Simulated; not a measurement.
# The substitutional impurity Si_Ga in GaN (P6_3mc) at charge −1, part 2 of 2

Wanted: the geometry of Si_Ga at charge −1 in GaN (P6_3mc), and the states that it brings. We take a cell of 72 host atoms with 1 Ga taken out and 1 Si put in.

Plane-wave PAW DFT, r2SCAN; relaxation and single points of a defect supercell at fixed charge in a uniform background.

So far: Set-up; Geometry, r2SCAN.

**2. Geometry, r2SCAN (continued)**

Level of this step: plane-wave PAW DFT, r2SCAN; relaxation of all atoms of a defect supercell at fixed charge in a uniform background; PAW set soft_1.

Relaxation path:

```csv
step,energy less that of the first step (eV),largest force component (eV/Å)
1,0.0000,2.8722
2,-1.7675,2.0491
3,-2.5747,0.5827
4,-2.6037,0.3559
5,-2.6130,0.0779
6,-2.6138,0.0037
```

The atoms that moved most (Å, from the sites as typed, ahead of the random displacement, the mean shift of all atoms taken out):

```csv
atom,dx,dy,dz,length
N40,-0.001,0.001,-0.168,0.168
N43,0.000,-0.159,0.051,0.167
N11,0.137,0.079,0.050,0.166
N35,-0.129,0.075,0.052,0.158
N15,0.009,0.003,-0.028,0.030
N47,0.002,-0.010,-0.027,0.029
N39,-0.005,0.003,-0.026,0.026
Ga13,-0.006,-0.004,-0.024,0.025
```

The largest force component ends at 0.0037 eV/Å, within the tolerance of 0.02 eV/Å. The energy fell by 2.61 eV, counted from the randomly displaced start.

Neighbours of Si34 at the end:

```csv
atom,distance (Å)
N43,1.780
N11,1.780
N35,1.785
N40,1.786
Ga45,3.163
Ga37,3.163
Ga13,3.163
Ga33,3.167
Ga9,3.169
Ga41,3.170
Ga26,3.178
Ga58,3.179
Ga66,3.180
Ga42,3.181
Ga2,3.181
Ga10,3.182
```

**3. Levels and charges at this geometry**

The relaxed structure is kept and the sampling changed to a 2×2×2 shifted mesh. This run also reports how far each state near the gap is spread.

The sampling is now a 2×2×2 shifted mesh.

Contents of qm1.point/input.yaml:

```yaml
crystal:
  checkpoint: "../qm1.relax.run"
  host: checkpoint
total_charge: -1
basis:
  ecutwfc: 500
  xc_grid: 2
hamiltonian:
  xc: r2scan
  pseudopotentials: { kind: paw, paw: { folder: soft_1 } }
kpoints:
  mp_grid: { grid: [2, 2, 2], shift: [0.5, 0.5, 0.5] }
scf:
  occupations: { method: fermi_dirac, width: 0.01 }
  max_iter: 80
output:
  forces: true
  eigenvalues: true
  charged_corrections:
    epsilon: [5.83, 5.83, 6.02]
    static_epsilon: [10.1, 10.1, 11.19]
    defect_position: [0.444444, 0.555556, 0.499553]
  eigenstates: { localisation: true }
  populations: true
  band_densities: [{ bands: [v1, v1] }, { bands: [c1, c1] }]
  write_density: true
  write_potential: true
  volumetric_format: npy
  elf: true
checkpoint:
  read: "../qm1.relax.run"
  write: "../qm1.point.run"
  compress: false
  write_wavefunctions: false
  write_every: 100000
```

Command:

```sh
> dft run input.yaml --threads 4 --pin off --max-ram 15073MiB --backend cpu --events-out ev --progress --plain --runs-dir out
```

Numbers of over 12 decimals in the logs are rounded to 6 here.

Log:

```text
[...]
crystal.checkpoint: the structure is that of <dir>, a `relax` run, at its step 6: its result, under r2scan at a charge of -1 e; 72 atoms read, 0 with a starting moment; crystal.structure_sha256 for this input is
[...]
Crystal: 72 atoms, lattice volume = 818.845 Å³
Basis set: ecut = 500 eV, 20899 PW (Γ), exchange–correlation on 144×144×160 points (8 copies of the dense FFT grid, shifted against one another)
Bands: 392, of which v1, the nominal top of the filled ones, is band 320 counted from 1 (319 counted from 0)
Symmetry: 1 space group operations
[...]
k-points: 4 of 8 (time reversal used)
[...]
Stability of the state it starts from, as read at its close in the unpolarized treatment: not read negative (Ritz values of 1 − χ₀K, real part plus size of imaginary part, from 1.0 to 1.3, by its mixing steps under no symmetry)
[...]
SCF iter   7: F=-147185.400059 eV  HF=-147185.400060 eV  |F-HF|=4.38e-8  |Δ(HF+E_count)|=   2.41e-8  Δρ=2.81e-6  dr2=6.33e-8  dr2_τ=9.05e-9  ethr=1.56e-11  ⟨swp⟩=7.8  Hψ=10937  notcnv=0
SCF 1 converged in 7 iterations: F = -147185.400059 eV  dr2 = 6.33e-8
[...]
SCF converged after 7 iterations
Free energy (F): -147185.400059 eV
[...]
Internal energy: -147185.400059 eV  (E = F + TS)
E sigma→0 (E₀):  -147185.400059 eV
Fermi energy:    13.544226 eV
[...]
--- Forces (eV/Å), atoms counted from 1 ---
  atom   1  Ga    -0.01534561     0.00718496     0.00685711
  atom   2  Ga     0.03791706     0.03550809     0.01395412
  [... 6 atoms left out ...]
  atom   9  Ga    -0.00765897     0.02197708     0.00800509
  [... 1 atom left out ...]
  atom  11  N     -0.00221533    -0.04410743     0.02951305
  [... 1 atom left out ...]
  atom  13  Ga    -0.02827621     0.00597657     0.00055146
  [... 19 atoms left out ...]
  atom  33  Ga    -0.01163715     0.02911616    -0.00584205
  atom  34  Si     0.00321397    -0.00779592    -0.00196965
  atom  35  N     -0.06770823     0.02262767    -0.00139870
  [... 1 atom left out ...]
  atom  37  Ga    -0.00525395     0.00399160     0.00531863
  [... 2 atoms left out ...]
  atom  40  N      0.00689858    -0.02634545    -0.05350480
  [... 2 atoms left out ...]
  atom  43  N      0.03267216     0.04245754     0.00592162
  [... 1 atom left out ...]
  atom  45  Ga    -0.01778980     0.02443011     0.01791013
  [... 27 atoms left out ...]
  max |Σ_I F_I| component: 4.64e-3 eV/Å
[...]
F Makov-Payne    = n/a  (the rows are of the electrons' constant alone; dft place-levels tells what screens the charge)
[...]
--- Band table (eV) ---
[...]
[... further k-points left out ...]
--- Löwdin populations: 72 sites ---
  site symbol       q [e]
     0     Ga     12.1753
     1     Ga     12.1820
  [... 6 atoms left out ...]
     8     Ga     12.1817
  [... 1 atom left out ...]
    10      N      5.8425
  [... 1 atom left out ...]
    12     Ga     12.1793
  [... 19 atoms left out ...]
    32     Ga     12.1820
    33     Si      2.6362
    34      N      5.8428
  [... 1 atom left out ...]
    36     Ga     12.1792
  [... 2 atoms left out ...]
    39      N      5.8468
  [... 2 atoms left out ...]
    42      N      5.8426
  [... 1 atom left out ...]
    44     Ga     12.1791
  [... 27 atoms left out ...]
  spilling = 0.001928 (of n_electrons = 640.000000)
--- Band densities, each state counted as filled ---
  window                                       electrons  max residual (eV)  cut levels
  bands: [v1, v1]                               2.000000             2.2e-9           0
  bands: [c1, c1]                               2.000000             1.5e-4           0
```

Run time: 2.6 min. Hardware: 4 threads of Arm Neoverse V2, shared host; peak memory 7.1 GiB; 10 min of CPU time.

Under r2SCAN at a 2×2×2 shifted mesh the largest force component on this structure is 0.07 eV/Å.

States next to the filling edge at the first k-point, on the run's own zero (eigenstates.tsv). The participation number counts the atoms that a state is spread over, of 72; bands count from 0.

```csv
spin,band,energy (eV),occupation,participation,largest share on,share
both,314,8.787,2.00,45.2,N31,0.04
both,315,8.805,2.00,41.0,N39,0.05
both,316,8.866,2.00,41.9,N44,0.04
both,317,9.057,2.00,44.6,N51,0.03
both,318,9.116,2.00,42.4,N55,0.04
both,319,13.197,2.00,68.7,N27,0.02
both,320,13.939,0.00,58.0,Ga10,0.03
both,321,14.013,0.00,61.0,N39,0.03
both,322,14.202,0.00,62.4,Ga42,0.04
both,323,14.235,0.00,64.4,Ga58,0.03
both,324,14.359,0.00,62.4,N27,0.03
```

Under r2SCAN at the first k-point of a 2×2×2 shifted mesh, the highest filled state is spread over 69 of 72 atoms, and the lowest empty one, 0.74 eV above it, is spread over 58 of 72 atoms.

Löwdin populations of the atoms near the centre, and their excess over far atoms of the same element, which can also hold differences between inequivalent host sites (the log counts sites from 0):

```csv
atom,distance from the centre (Å),electrons,excess
Si34,0.01,2.636,-
N35,1.78,5.843,0.015
N11,1.78,5.842,0.015
N43,1.78,5.843,0.015
N40,1.79,5.847,0.019
Ga33,3.16,12.182,0.005
Ga37,3.16,12.179,0.003
Ga9,3.17,12.182,0.005
```

Smooth density of the highest filled band in the ac plane at fractional y = 0.556, through the centre, with atoms of Ga and N and Si within 0.45 Å of it.

Ten even steps from '0' (-1.13 × 1e-2 Å⁻³) to '9' (3.42 × 1e-2 Å⁻³), each cell a mean:
```
222222222222122222222222222
222322222222322222222322222
222222222222322222222222222
222222222222222222222222222
222222333322223333222222333
222322333222222333223322233
235642232235742232236742222
247863222248963222247853222
234532222234542222234532222
222222222222322222222222222
333233222222233222333233222
231023222222233222231023222
232122222222222222232132222
223332222223332222223332222
223332222223322222223332222
222222222222222222222222222
222222333222222333322222333
223322233223322333223322233
236752222236752222236752222
247863222247853222247853222
224432222234432222234432222
222222222222222222222222222
332233322232233222332233222
231023222221123222231023222
```
Columns run along a (9.5 Å), rows up along c (10.4 Å). Atoms in or near the plane, at fractional coordinates: Ga at (0.11, 0.50), N at (0.11, 0.19), Ga at (0.11, 0.00), N at (0.11, 0.69), Si at (0.44, 0.50), N at (0.44, 0.19), Ga at (0.44, 0.00), N at (0.44, 0.67), Ga at (0.78, 0.50), N at (0.78, 0.19), Ga at (0.78, 0.00), N at (0.78, 0.69).

Smooth density of the lowest empty band in the ac plane at fractional y = 0.556, through the centre, with atoms of Ga and N and Si within 0.45 Å of it.

Ten even steps from '_' (-1.37 × 1e-2 Å⁻³) to '@' (3.60 × 1e-2 Å⁻³), each cell a mean:
```
::--::::----::::::::--::::::::::::::::--::::----::::::
::::------::::::::::--------::::::::::--------::::::::
::::------::::::::------------::::::::::----::::::::::
::--------------------------------::::::::::::::::::::
----::::::--------------------------::::::::::::------
--::------::--------::----::--------::::------::::----
::--++%%++--::----::--##@@==--------::--++**==--::----
::==**%%++--::--::::++@@@@==--::::::::--==##**--::::::
::--++++--::::::::::--==----::::::::::----====--::::::
::------::----------------------::::::::::::::::::::::
--------------------------------::::::------------::::
----..__------::::--------------::::::--::__------::::
::--::::----::::::--======--------::::--::::----::::::
::--====----::--::--==++++====--::::::----==----::::::
----====----::::::--========----::::::----------::::::
------------------------------::::::::----------------
------::------------::::::::::::----::::::::::::------
----------::------::::----::::------::::------::------
::--**@@**--::----::--++++----------::--==**++--::----
::--**@@##--::--::::==##**==--::::::::--**##++--::--::
::--==++==::::----::--==++----::::::::--====--::::----
------------------::::------::::::::::::--::::::------
----------------------::::::::::::::------------------
----::__------::::----::::::::::::::----::..::----::::
```
Columns run along a (9.5 Å), rows up along c (10.4 Å). Atoms in or near the plane, at fractional coordinates: Ga at (0.11, 0.50), N at (0.11, 0.19), Ga at (0.11, 0.00), N at (0.11, 0.69), Si at (0.44, 0.50), N at (0.44, 0.19), Ga at (0.44, 0.00), N at (0.44, 0.67), Ga at (0.78, 0.50), N at (0.78, 0.19), Ga at (0.78, 0.00), N at (0.78, 0.69).

Electrostatic potential energy in the ac plane at fractional y = 0.556, through the centre, with atoms of Ga and N and Si within 0.45 Å of it. With pseudopotentials it is smooth inside the atoms' cores, unlike the true potential.

Values in eV, 13 rows by 16 columns, each cell a mean:
```
  5  18  16   6  11   7  12  22   5  10  10   6  22   9   9  11
 12   9  10  12  12  12  10   8  11  12  12  11   9  10  12  12
 10  12  12   9   5   8  12  12  10   6   6  11  12  12   7   5
  6 -19 -16   6   3   6  -4 -14   5   4   4  -1 -23  -7   6   3
  9 -14 -11  10  11  11 -13 -26   3  11  12   3 -18  -2  12  12
  6  11  10   7  12   9  -8 -14   1  11  11   5  14   6  10  12
  4  33  30   4  10   4 -21 -12 -13   9   9  11  37  18   7  11
  9   5   5   9  10  10   0  -6   6  10  11   6   6   6  11  12
 12  12  12  11   9  11  12  12  12  10  10  12  12  12  11  10
  8   1   2   7   1   5   5   0   8   2   3   8  -2   6   5   2
  6 -27 -25   7   7   9 -18 -31   0   8   9  -5 -32 -12   9   8
 10   1   2  11  13  12   4  -2   9  12  12   8  -1   6  12  13
  4  27  25   4  12   6  18  30   6  11  10   9  32  14   8  12
```
Columns run along a (9.5 Å; values clipped at the 3rd and 97th percentile), rows up along c (10.4 Å). Atoms in or near the plane, at fractional coordinates: Ga at (0.11, 0.50), N at (0.11, 0.19), Ga at (0.11, 0.00), N at (0.11, 0.69), Si at (0.44, 0.50), N at (0.44, 0.19), Ga at (0.44, 0.00), N at (0.44, 0.67), Ga at (0.78, 0.50), N at (0.78, 0.19), Ga at (0.78, 0.00), N at (0.78, 0.69).

**4. What came out**

| Item | Value |
| --- | --- |
| charge | −1 |
| total moment | none, the run has no spin polarisation |
| energy gained in the first finished relaxation of this state as set up | 2.61 eV, from the randomly displaced start |
| largest displacement from the ideal sites | 0.17 Å |
| neighbours of Si34 | N 1.78, N 1.78, N 1.78, N 1.79, Ga 3.16, Ga 3.16, Ga 3.16, Ga 3.17, Ga 3.17, Ga 3.17, Ga 3.18, Ga 3.18, Ga 3.18, Ga 3.18 Å |
| move of Si34 off its site | 0.00 Å |
| highest filled state at the first k-point | spread over 69 of 72 atoms |
| lowest empty state at the first k-point | 0.74 eV above it, spread over 58 of 72 atoms |

**Reading.** At charge −1 the cell relaxes by 2.61 eV from its start (a figure that depends in part on that start) in its first finished relaxation; after the last one (r2SCAN) atoms stand up to 0.17 Å from the ideal sites; at the first k-point the highest filled state is spread over 69 of 72 atoms and the lowest empty one lies 0.74 eV above it. The energy fell by 2.614 eV from the randomly displaced start; against the sites as typed, N40 ends farthest off, by 0.17 Å, once the mean shift is taken out. Limits: r2SCAN makes the gap too small and tends to spread out bound carriers.

[Logs are printed without paths, hosts, clocks, repeated set-up lines and the standing remarks that a program may print on its own settings, such as how far it seeks lower states.]

[Hosts, paths, dates, database ids (printed as entryN), source tags and the programs' standing remarks are cut or masked in the printed files.]

[A defect's name tells the site on which it was built; relaxed atoms can leave that site.]

[For some hosts the program warned that the k-mesh of the response run may be too coarse for force constants and the static dielectric constant; such warnings are not shown here.]
